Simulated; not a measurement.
# Polarisability and absorbance of two-dimensional Ba2SrP2 (model structure), part 2 of 2

A sheet has no bulk dielectric constant, so the results for Ba2SrP2 (model structure) are given per area. The cell was made here by substitution or stacking, whether or not such a phase is known.

DFT, PBE, plane-wave PAW, default files, scalar-relativistic, independent-particle optical response without local fields.

So far: The structure; Relaxation.

**3. Ground state and bands**

The self-consistent density comes first; it also tells whether there is a gap, which decides the occupations and the need for a Drude term.

This step: DFT, PBE, plane-wave PAW, default files, scalar-relativistic, ground state.

The cell differs from the one that the last finished run ended in (c 36.834 → 21.420 Å).

The input, input.yaml:

```yaml
crystal:
  lattice:
    - [4.6975974202, 3.2e-09, 0.0]
    - [-2.3487987128, 4.068238701, 0.0]
    - [0.0, 0.0, 21.42]
  atoms:
    - { symbol: Ba, position: [0.0, 0.0, 0.3501872112] }
    - { symbol: Ba, position: [0.3333333333, 0.6666666667, 0.6498127888] }
    - { symbol: Sr, position: [0.6666666667, 0.3333333333, 0.5] }
    - { symbol: P, position: [0.0, 0.0, 0.5862630805] }
    - { symbol: P, position: [0.3333333333, 0.6666666667, 0.4137369195] }
kpoints:
  mp_grid: { grid: [7, 7, 1] }
  band_path:
    path:
      - [0.0, 0.0, 0.0]
      - [0.5, 0.0, 0.0]
      - [0.33333333, 0.33333333, 0.0]
      - [0.0, 0.0, 0.0]
    npoints: 20
scf:
  occupations: { method: fermi_dirac, width: 0.05 }
  n_extra_bands: 9
hamiltonian:
  xc: pbe
  pseudopotentials: { kind: paw }
output:
  forces: true
  stress: true
  populations: true
  write_bands: true
```

Run with:

```console
$ dft run input.yaml --threads 4 --pin off --max-ram 8192MiB --backend cpu --events-out ev --progress --plain --runs-dir out
```

Numbers of over 12 decimals in the logs are rounded to 6 here.

The program printed:

```text
[...]
Crystal: 5 atoms, lattice volume = 409.356 Å³
Basis set: ecut = 420 eV, 7985 PW (Γ), exchange–correlation on 64×64×288 points (8 copies of the dense FFT grid, shifted against one another)
Bands: 29, of which v1, the nominal top of the filled ones, is band 20 counted from 1 (19 counted from 0)
Symmetry: 12 space group operations
[...]
k-points: 8 of 49
[...]
SCF iter   1: F=—  HF=-16959.172216 eV  |F-HF|=—  |Δ(HF+E_count)|=         —  Δρ=1.08e-3  dr2=6.23e-2  ethr=1.77e-3  ⟨swp⟩=15.4  Hψ=2003  notcnv=0  defer=1
[...]
SCF iter   7: F=-16959.166082 eV  HF=-16959.166082 eV  |F-HF|=2.17e-8  |Δ(HF+E_count)|=   3.99e-7  Δρ=2.04e-6  dr2=3.22e-8  ethr=2.50e-10  ⟨swp⟩=16.6  Hψ=1664  notcnv=0
SCF 1 converged in 7 iterations: F = -16959.166082 eV  dr2 = 3.22e-8
[...]
NSCF: frozen V_eff on 61 k-points
SCF converged after 7 iterations
Free energy (F): -16959.166082 eV
[...]
Internal energy: -16959.161449 eV  (E = F + TS)
E sigma→0 (E₀):  -16959.163766 eV
Entropy (-TS):   -0.004633 eV (-0.927 meV/atom)
Fermi energy:    1.908381 eV
[...]
--- Forces (eV/Å), atoms counted from 1 ---
  atom   1  Ba    -0.00000000    -0.00000000     0.00909228
  atom   2  Ba     0.00000000     0.00000000    -0.00909228
  atom   3  Sr     0.00000000    -0.00000000     0.00000000
  atom   4  P     -0.00000000     0.00000000     0.00656688
  atom   5  P      0.00000000    -0.00000000    -0.00656688
  max |Σ_I F_I| component: 5.20e-18 eV/Å
--- Stress (GPa, compression-positive) ---
        0.020970       0.000000       0.000000
       -0.000000       0.020970       0.000000
        0.000000       0.000000      -0.014075
  P = ⅓ Tr σ = 0.0093 GPa (0.093 kbar)
--- Band table (eV; the first three rows and the last of 8) ---
  k-point 0: bands = [... 16 lower, 1.1240, 1.1240, 1.4955, 1.4955, 1.9620, 2.2537, 3.3588, 4.2976, ... 5 higher]
  k-point 1: bands = [... 16 lower, 1.0877, 1.1975, 1.4321, 1.5289, 2.2566, 2.3858, 3.5852, 4.3277, ... 5 higher]
  k-point 2: bands = [... 16 lower, 0.8993, 1.3469, 1.5754, 1.6050, 2.6861, 2.7371, 3.8306, 3.9998, ... 5 higher]
  k-point 7: bands = [... 16 lower, 1.1825, 1.2938, 1.3921, 1.5991, 3.4971, 3.5215, 3.7681, 3.9782, ... 5 higher]
--- Löwdin populations: 5 sites ---
  site symbol       q [e]
     0     Ba      8.5084
     1     Ba      8.5084
     2     Sr      8.5133
     3      P      6.6805
     4      P      6.6805
  spilling = 0.027722 (of n_electrons = 40.000000)
```

Elapsed: 4.3 s, on 4 threads of Intel Xeon Platinum 8488C (Sapphire Rapids), shared host; peak memory 0.91 GiB.

Read-outs, printed or worked out from the files:

```
free energy                  : -16959.1661 eV
Fermi energy                 : 1.908 eV
gap by band count            : 0.2987 eV
electrons                    : 40
symmetry operations          : 12
gap on the path              : 0.2841 eV
least direct gap on the path : 0.4664 eV
```

There is a gap, 0.28 eV on the path, so no carriers' term is needed. The cell is left with forces up to 0.01 eV/Å after its relaxation.

Electronic bands along the path, in eV, zero at the Fermi level; v1 is the highest filled band, c1 the lowest empty one:

```
  point     v4     v3     v2     v1    c1    c2    c3    c4
      Γ  -0.78  -0.78  -0.41  -0.41  0.05  0.34  1.45  2.39
halfway  -1.06  -0.60  -0.34  -0.33  0.66  0.73  1.99  2.03
      M  -0.64  -0.46  -0.31  -0.24  1.43  1.46  1.64  2.14
halfway  -0.63  -0.59  -0.51  -0.26  1.55  1.58  1.75  2.20
      K  -0.81  -0.63  -0.40  -0.40  1.61  1.67  1.98  1.98
halfway  -1.01  -0.57  -0.52  -0.24  0.82  0.91  2.05  2.05
      Γ  -0.78  -0.78  -0.41  -0.41  0.05  0.34  1.45  2.39
```

**4. Spectrum**

The spectrum is a sum over vertical transitions between filled and empty bands at the fixed density, so many empty bands are needed.

This step: DFT, PBE, plane-wave PAW, default files, scalar-relativistic, independent-particle optical response without local fields.

input.yaml, the sections that differ from step 3:

```yaml
kpoints:
  mp_grid: { grid: [7, 7, 1] }
scf:
  occupations: { method: gaussian, width: 0.02 }
output:
  optics:
    e_range: [0, 20]
    de: 0.05
    sigma: 0.05
    nscf_kmesh: { grid: [9, 9, 1] }
    bands: { spectra_wanted_up_to: 20 }
# crystal, hamiltonian: as in step 3
```

The program printed:

```text
[...]
Crystal: 5 atoms, lattice volume = 409.356 Å³
Basis set: ecut = 420 eV, 7985 PW (Γ)
Bands: 25, of which v1, the nominal top of the filled ones, is band 20 counted from 1 (19 counted from 0)
Symmetry: 12 space group operations
[...]
k-points: 8 of 49
[...]
SCF iter   1: F=—  HF=-16959.172365 eV  |F-HF|=—  |Δ(HF+E_count)|=         —  Δρ=1.10e-3  dr2=6.67e-2  ethr=1.77e-3  ⟨swp⟩=15.8  Hψ=1615  notcnv=0
[...]
SCF iter  11: F=-16959.164859 eV  HF=-16959.164859 eV  |F-HF|=1.09e-11  |Δ(HF+E_count)|=  2.18e-11  Δρ=9.38e-9  dr2=6.45e-13  ethr=1.00e-12  ⟨swp⟩=12.4  Hψ=784  notcnv=0
SCF 1 converged in 11 iterations: F = -16959.164859 eV  dr2 = 6.45e-13
[...]
output.optics: what the bands over the 155 summed would add to eps1, eps2 and the energy-loss function is held between a lower and an upper bound (6 Lanczos steps). eps1, eps2 and their loss function (loss_summed_bands) are given on every row as the summed bands alone make them. Along an axis, on a row where the two bounds hold the loss function to about 1 % of the greater of itself and 0.5 % of |1/eps|, its cell (loss_completed) is given, with the completed eps1 and eps2 that it is formed of (a cell that is left empty reads nan in the table and null in the record). The two bounds hold it so along every axis on all 401 rows up to 20.000 eV. [rest of the remark cut]
SCF converged after 11 iterations
Free energy (F): -16959.164859 eV
[...]
Internal energy: -16959.164859 eV  (E = F + TS)
E sigma→0 (E₀):  -16959.164859 eV
Fermi energy:    1.833318 eV
[...]
--- Band table (eV; the first three rows and the last of 8) ---
  k-point 0: bands = [... 16 lower, 1.1506, 1.1506, 1.5221, 1.5221, 1.9730, 2.2656, 3.3898, 4.3127, ... 1 higher]
  k-point 1: bands = [... 16 lower, 1.1123, 1.2241, 1.4575, 1.5555, 2.2688, 2.3973, 3.6170, 4.3514, ... 1 higher]
  k-point 2: bands = [... 16 lower, 0.9246, 1.3736, 1.6020, 1.6311, 2.6983, 2.7486, 3.8548, 4.0259, ... 1 higher]
  k-point 7: bands = [... 16 lower, 1.2088, 1.3200, 1.4182, 1.6254, 3.5133, 3.5386, 3.7851, 3.9954, ... 1 higher]
```

Wall time 89 s (4 threads); peak memory 2.4 GiB; 5.6 min of CPU time.

Numbers from this step:

* static polarisability along x: 9.227 Å
* onset (0.5 % absorbance, or the direct gap if higher): 0.4509 eV
* strongest absorbance peak: 2.427 eV
* peak absorbance: 16.11 %
* least direct gap on the mesh: 0.4509 eV
* bands summed: 155
* spectra valid up to: 22.88 eV
* program's estimate of the k-sum error in Im epsilon: 0.07 %
* electrons in the f-sum: 37.34

The absorbance of the free sheet, E ∥ x or y has structure finer than the step of the table below, so its rows give means over 0.5 eV, whole bins alone (the curve runs from 0 to 20 eV). Peaks (eV: height): 2.45: 15.6, 2.65: 14.8, 4.15: 13.8, 4.75: 15.4, 5.05: 15.8, 5.40: 15.6, 17.95: 14.7.

The absorbance of the free sheet, E ∥ x or y by photon energy; means over each step:

photon energy (eV), absorbance of the free sheet, E ∥ x or y (%) and a bar:
```
      0.5        1.0 
      1.0        2.5 ###
      1.5        3.4 #####
      2.0        5.9 ###########
      2.5       12.3 ##########################
      3.0       12.0 #########################
      3.5        9.5 ###################
      4.0       11.7 ########################
      4.5       12.5 ##########################
      5.0       14.3 ##############################
      5.5       14.1 ##############################
      6.0       10.9 ######################
      6.5       12.0 #########################
      7.0        8.6 #################
      7.5        6.9 #############
      8.0        5.1 #########
      8.5        3.7 ######
      9.0        3.1 #####
      9.5        3.3 #####
     10.0        3.4 #####
     10.5        3.3 #####
     11.0        3.8 ######
     11.5        3.8 ######
     12.0        3.5 ######
     12.5        3.4 #####
     13.0        3.0 ####
     13.5        2.4 ###
     14.0        3.2 #####
     14.5        8.6 #################
     15.0        8.2 ################
     15.5        7.3 ##############
     16.0        8.7 #################
     16.5       10.0 ####################
     17.0        7.9 ###############
     17.5       10.8 ######################
     18.0       13.5 ############################
     18.5        9.6 ###################
     19.0        9.0 ##################
     19.5        6.1 ###########
```

The Im polarisability per area, E ∥ x or y has structure finer than the step of the table below, so its rows give means over 0.5 eV, whole bins alone (the curve runs from 0 to 20 eV). Peaks (eV: height): 0.50: 6.01, 0.95: 4.65, 2.10: 6.52, 2.40: 12.0, 2.65: 10.3, 4.15: 6.08, 4.75: 6.07.

Im polarisability per area, E ∥ x or y against photon energy; means over each step:

photon energy (eV), Im polarisability per area, E ∥ x or y (Å) and a bar:
```
      0.5        2.9 #########
      1.0        4.0 #############
      1.5        3.7 ############
      2.0        4.9 ################
      2.5        9.0 ##############################
      3.0        7.2 ########################
      3.5        4.8 ###############
      4.0        5.2 #################
      4.5        5.0 ################
      5.0        5.3 #################
      5.5        4.7 ###############
      6.0        3.2 ##########
      6.5        3.3 ##########
      7.0        2.1 ######
      7.5        1.6 ####
      8.0        1.1 ###
      8.5        0.7 #
      9.0        0.6 #
      9.5        0.6 #
     10.0        0.6 #
     10.5        0.5 #
     11.0        0.6 #
     11.5        0.5 #
     12.0        0.5 #
     12.5        0.4 #
     13.0        0.4 
     13.5        0.3 
     14.0        0.4 
     14.5        1.0 ###
     15.0        0.9 ##
     15.5        0.8 ##
     16.0        0.9 ##
     16.5        1.1 ###
     17.0        0.8 ##
     17.5        1.1 ###
     18.0        1.4 ####
     18.5        0.9 ##
     19.0        0.8 ##
     19.5        0.5 #
```

Table of Re polarisability per area, E ∥ x or y by photon energy:

```
photon energy (eV)  Re polarisability per area, E ∥ x or y (Å)
                 0                                        9.23
                 1                                        7.07
                 2                                        7.83
                 3                                        1.96
                 4                                        2.10
                 5                                       0.137
                 6                                       -1.58
                 7                                       -2.39
                 8                                       -1.60
                 9                                       -1.01
                10                                      -0.619
                11                                      -0.356
                12                                      -0.239
                13                                      -0.169
                14                                       0.416
                15                                      0.0793
                16                                     0.00818
                17                                     -0.0390
                18                                      -0.554
                19                                      -0.789
                20                                      -0.411
```

**5. Summary of results**

| Quantity | Value |
| --- | --- |
| gap on the path | 0.284 eV |
| least direct gap on the path | 0.466 eV |
| static polarisability along x | 9.23 Å |
| onset (0.5 % absorbance, or the direct gap if higher) | 0.451 eV |
| strongest absorbance peak | 2.43 eV |
| peak absorbance | 16.1 % |

What this shows: At this level (PBE, independent particles) the Ba2SrP2 sheet has a static in-plane polarisability of 9.23 Å and absorbs 7.6 % of green light at normal incidence. The gap is indirect (0.28 eV), so absorption without phonons can begin only at the direct gap of 0.47 eV. In the base run the highest peak of the absorbance is 16.1 % of normally incident light, at 2.43 eV (E ∥ x, up to 20 eV). Excitons and phonon-assisted transitions are missing, and so are local fields; PBE gaps are as a rule too small, which pulls the onset down and the polarisability up. In the base run ε includes the program's bounded estimate of what the bands above those summed add. Spin-orbit coupling is left out although heavy atoms are present. In the base run the cell is 21.4 Å high, and the in-plane polarisability is (ε − 1) times that height over 4π; a run in another cell uses its own height. Besides steps told in other documents, this task had 1 step that ran out of time; those not told in a step above aren't shown.

[Logs are printed without paths, hosts, clocks, repeated set-up lines and the standing remarks that a program may print on its own settings, such as how far it seeks lower states.]

[Hosts, paths, dates, database ids (printed as entryN), source tags and the programs' standing remarks are cut or masked in the printed files.]
